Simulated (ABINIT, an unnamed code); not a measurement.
# Do two plane-wave codes agree on KSc2F7 (Cmmm)?, part 3 of 3

Aim: repeat a many-body step on KSc2F7 (Cmmm) in a second program.

ABINIT 10.8.3 and the unnamed code; PBEsol and many-body steps on it, plane waves. Known limits of the many-body steps: not at the basis limit; coarse k mesh.

So far. Step 6 (ABINIT, norm-conserving, contour deformation): Against G0W0 in ABINIT (2×2×4 mesh, 169 bands, screening to 141.5 eV, Godby-Needs plasmon pole), the gap moves by −0.122 eV. Step 7 (unnamed code, norm-conserving, Godby-Needs plasmon pole): Against G0W0 in ABINIT (2×2×4 mesh, 169 bands, screening to 141.5 eV, Godby-Needs plasmon pole), the gap moves by +0.019 eV.

**8. The unnamed code, PAW, contour deformation**

This step: G0W0 on PBEsol, plane waves, PAW.

input.yaml reads:

```yaml
crystal:
  lattice:
    - [3.2720679751, -5.2948105332, 0.0]
    - [3.2720679751, 5.2948105332, 0.0]
    - [0.0, 0.0, 4.04834484]
  atoms:
    - { symbol: K, position: [0.0, 0.0, 0.0] }
    - { symbol: Sc, position: [0.30657857, 0.69342143, 0.5] }
    - { symbol: Sc, position: [0.69342143, 0.30657857, 0.5] }
    - { symbol: F, position: [0.29680315, 0.70319685, 0.0] }
    - { symbol: F, position: [0.70319685, 0.29680315, 0.0] }
    - { symbol: F, position: [0.33323063, 0.04528462, 0.5] }
    - { symbol: F, position: [0.66676937, 0.95471538, 0.5] }
    - { symbol: F, position: [0.04528462, 0.33323063, 0.5] }
    - { symbol: F, position: [0.95471538, 0.66676937, 0.5] }
    - { symbol: F, position: [0.5, 0.5, 0.5] }
kpoints:
  mp_grid: { grid: [2, 2, 4] }
hamiltonian:
  xc: pbesol
scf:
  occupations: { method: fixed }
gw:
  n_empty_bands: 129
  ecut_chi: 141.5
  qp_bands: [v2, c2]
  qp_kpoints: [[0.0, 0.0, 0.0], [0.5, 0.5, 0.0]]
  screening: { model: contour_deformation }
```

On the command line:

```
> dft run input.yaml --threads 4 --pin off --max-ram 14745MiB --backend cpu --events-out ev --progress --plain --runs-dir out
```

Numbers of over 12 decimals in the logs are rounded to 6 here.

The program printed:

```text
[...]
Crystal: 10 atoms, lattice volume = 140.275 Å³
Basis set: ecut = 420 eV, 2743 PW (Γ)
Bands: 50, of which v1, the nominal top of the filled ones, is band 40 counted from 1 (39 counted from 0)
Symmetry: 8 space group operations
[...]
k-points: 9 of 16
[...]
SCF iter   1: F=—  HF=-11360.100121 eV  |F-HF|=—  |Δ(HF+E_count)|=         —  Δρ=1.47e-2  dr2=1.95e-1  ethr=1.77e-3  ⟨swp⟩=4.0  Hψ=1582  notcnv=0  defer=44
[...]
SCF iter   8: F=-11360.046886 eV  HF=-11360.046886 eV  |F-HF|=9.21e-9  |Δ(HF+E_count)|=   8.07e-8  Δρ=2.42e-6  dr2=8.58e-9  ethr=1.25e-10  ⟨swp⟩=8.1  Hψ=1377  notcnv=0
SCF 1 converged in 8 iterations: F = -11360.046886 eV  dr2 = 8.58e-9
[...]
NSCF: frozen V_eff on 9 k-points
G₀W₀ screening: q 1/9
[... further progress lines ...]
[...]
SCF converged after 8 iterations
Free energy (F): -11360.046886 eV
[...]
Internal energy: -11360.046886 eV  (E = F + TS)
E sigma→0 (E₀):  -11360.046886 eV
Fermi energy:    2.199785 eV
[...]
--- Band table (eV; the first three rows and the last of 9) ---
  k-point 0: bands = [... 36 lower, 1.4257, 1.8962, 2.1080, 2.1998, 8.2787, 8.4029, 8.4695, 8.4998, ... 6 higher]
  k-point 1: bands = [... 36 lower, 1.4764, 1.8659, 2.0770, 2.1847, 8.6470, 8.7192, 8.7748, 8.8374, ... 6 higher]
  k-point 2: bands = [... 36 lower, 1.6540, 1.8303, 2.0480, 2.1741, 9.0177, 9.0798, 9.1257, 9.2052, ... 6 higher]
  k-point 8: bands = [... 36 lower, 1.5295, 1.6605, 2.1549, 2.1716, 8.8023, 9.0431, 9.1845, 9.1988, ... 6 higher]
--- G₀W₀: contour deformation, 5 samples at zero and on the imaginary axis and 0 off it, 16 q-points, 129 empty bands' worth ---
[...]
`?` marks the rows in doubt; gw_qp.tsv's column doubts and the gw_qp event give each row's grounds
[...]
0    39      2.1080   -32.0801     6.2032   -24.3073  0.7703     0.5046     0.5384  root
     0    40      2.1998   -32.1013     6.1343   -24.4464  0.7699     0.6475     0.6792  root
     0    41      8.2787   -10.5154    -5.6464   -19.3414  0.7948    11.6208    11.4583  root ?
     0    42      8.4029   -11.1317    -5.4859   -19.7689  0.7926    11.7141    11.5542  root ?
     6    39      2.1489   -31.9216     6.1463   -24.2352  0.7705     0.5765     0.6088  root
     6    40      2.1692   -31.9747     6.2856   -24.1378  0.7655     0.5829     0.6179  root
     6    41      8.0349   -10.3278    -5.4154   -18.8446  0.8005    11.2806    11.1363  root ?
     6    42      8.2960   -10.5314    -5.6712   -19.3907  0.7943    11.6483    11.4839  root ?
```

Wall time 26 s (4 threads of Arm Neoverse V1, shared host); peak memory 0.66 GiB.

This step gave:

* G0W0 gap on the points computed: 10.46 eV
* starting gap on the mesh: 5.835 eV
* Z at the valence top: 0.7699
* Z at the conduction bottom: 0.8005
* k of the valence top: 0, 0, 0
* k of the conduction bottom: -0.5, -0.5, 0
* gap by the linearised equation: 10.63 eV

Against G0W0 in ABINIT (2×2×4 mesh, 169 bands, screening to 141.5 eV, contour deformation), the gap moves by −0.148 eV.

**9. The unnamed code, norm-conserving, contour deformation**

This step: G0W0 on PBEsol, plane waves, norm-conserving pseudopotentials.

input.yaml: that of step 8 with these lines changed.

```diff
@@ -20,2 +20,3 @@
   xc: pbesol
+  pseudopotentials: { kind: nc, accuracy: standard }
 scf:
@@ -28 +29,4 @@
   screening: { model: contour_deformation }
+  pair_densities: pseudo
+basis:
+  ecutwfc: 979.61
```

The program printed:

```text
[...]
Crystal: 10 atoms, lattice volume = 140.275 Å³
Basis set: ecut = 979.61 eV, 9727 PW (Γ)
Bands: 50, of which v1, the nominal top of the filled ones, is band 40 counted from 1 (39 counted from 0)
Symmetry: 8 space group operations
[...]
k-points: 9 of 16
[...]
0    42      8.4478   -10.0578    -5.2161   -18.3467  0.7950    11.6692    11.5206  root ?
     6    39      2.1688   -30.6205     6.0607   -22.8922  0.7740     0.4631     0.5012  root
     6    40      2.1924   -30.6851     6.1960   -22.8150  0.7689     0.4771     0.5183  root
     6    41      8.0808    -9.3541    -5.1525   -17.5312  0.8026    11.2398    11.1055  root ?
     6    42      8.3423    -9.5061    -5.3895   -18.0041  0.7965    11.6037    11.4509  root ?
[key lines of the parts left out:]
SCF converged after 12 iterations
Free energy (F): -8145.773576 eV
Fermi energy:    2.217257 eV
```

It took 46 s on 4 threads; peak memory 1.3 GiB; 2.9 min of CPU time.

Numbers from this step:

- G0W0 gap on the points computed: 10.54 eV
- starting gap on the mesh: 5.864 eV
- k of the valence top: 0, 0, 0
- k of the conduction bottom: -0.5, -0.5, 0
- gap by the linearised equation: 10.71 eV

Against G0W0 in ABINIT (2×2×4 mesh, 169 bands, screening to 141.5 eV, contour deformation), the gap moves by −0.067 eV.

**10. The runs together**

Times are wall times on the hardware named with each run, good to a factor of about two.

```tsv
run	mesh	bands	screening cutoff (eV)	DFT gap (eV)	gap on the mesh (eV)	direct (eV)	ε∞ used	time
ABINIT, norm-conserving, Godby-Needs plasmon pole	2×2×4	169	141.5	5.867	10.727	10.791	2.32	-
ABINIT, norm-conserving, contour deformation	2×2×4	169	141.5	5.867	10.605	10.661	2.32	-
unnamed code, norm-conserving, Godby-Needs plasmon pole	2×2×4	169	141.5	5.864	10.746	-	2.33	47 s
unnamed code, PAW, contour deformation	2×2×4	169	141.5	5.835	10.457	-	2.34	26 s
unnamed code, norm-conserving, contour deformation	2×2×4	169	141.5	5.864	10.538	-	2.33	46 s
```

**11. Summary of results**

| Item | Value |
| --- | --- |
| ABINIT, norm-conserving, Godby-Needs plasmon pole | 10.727 eV |
| ABINIT, norm-conserving, contour deformation | 10.605 eV |
| unnamed code, norm-conserving, Godby-Needs plasmon pole | 10.746 eV |
| unnamed code, PAW, contour deformation | 10.457 eV |
| unnamed code, norm-conserving, contour deformation | 10.538 eV |
| known limits | not at the basis limit; coarse k mesh |

unnamed code, norm-conserving, Godby-Needs plasmon pole lies +0.019 eV from ABINIT, norm-conserving, Godby-Needs plasmon pole; the starts differ by −0.003 eV and the shifts by +0.022 eV. The unnamed code solves the quasiparticle equation for its root while ABINIT linearises it; linearised, the unnamed code gives 10.823 eV, +0.096 eV from ABINIT. The unnamed code, PAW, contour deformation lies −0.148 eV from ABINIT, norm-conserving, contour deformation; the starts differ by −0.032 eV and the shifts by −0.116 eV. The unnamed code solves the quasiparticle equation for its root while ABINIT linearises it; linearised, the unnamed code gives 10.633 eV, +0.028 eV from ABINIT. The unnamed code, norm-conserving, contour deformation lies −0.067 eV from ABINIT, norm-conserving, contour deformation; the starts differ by −0.003 eV and the shifts by −0.064 eV. The unnamed code solves the quasiparticle equation for its root while ABINIT linearises it; linearised, the unnamed code gives 10.710 eV, +0.105 eV from ABINIT. Rows with PAW differ in potentials and in the treatment of core-valence exchange; only pairs with norm-conserving files and the same frequency model test the programs themselves. The unnamed code builds its density on the GW mesh itself and its time holds the whole chain; ABINIT read a density from a denser mesh. Bands and cutoff are finite, so the gap is not at the basis limit. The miss can reach some tenths of an eV and take either sign; the mesh is an error of its own. In the G0W0 runs levels were corrected at 2 k points alone, so a gap called «on the mesh» is the least over those, and an edge elsewhere would be missed. The 2×2×4 mesh is coarse for this cell (its supercell is 12 Å along the shortest edge). The RPA ε∞ on it, from the PBEsol start, is 2.29, 2.31 and 2.40; such meshes misread the long-range screening, most where the gap is narrow. The program marks a band-edge row as in doubt, so the gap is less sure than its digits.

[Paths, hosts, dates, memory and timing lines, banners, echoed tables and standing remarks are left out of the program output.]

[Logs are printed without paths, hosts, clocks, repeated set-up lines and the standing remarks that a program may print on its own settings, such as how far it seeks lower states.]

[Runs of the session that timed out or met a known fault of the program may be left out.]

[Hosts, paths, dates, database ids (printed as entryN), source tags and the programs' standing remarks are cut or masked in the printed files.]

[G0W0 gaps are taken among the corrected bands and points alone; a level outside them can change the order at an edge.]

[Where the unnamed code stands beside ABINIT at settings called matched, ABINIT's density can come from a denser mesh and the files from another edition; pairs whose starting gaps differed by over 0.03 eV were left out, so agreement reads better than it is.]
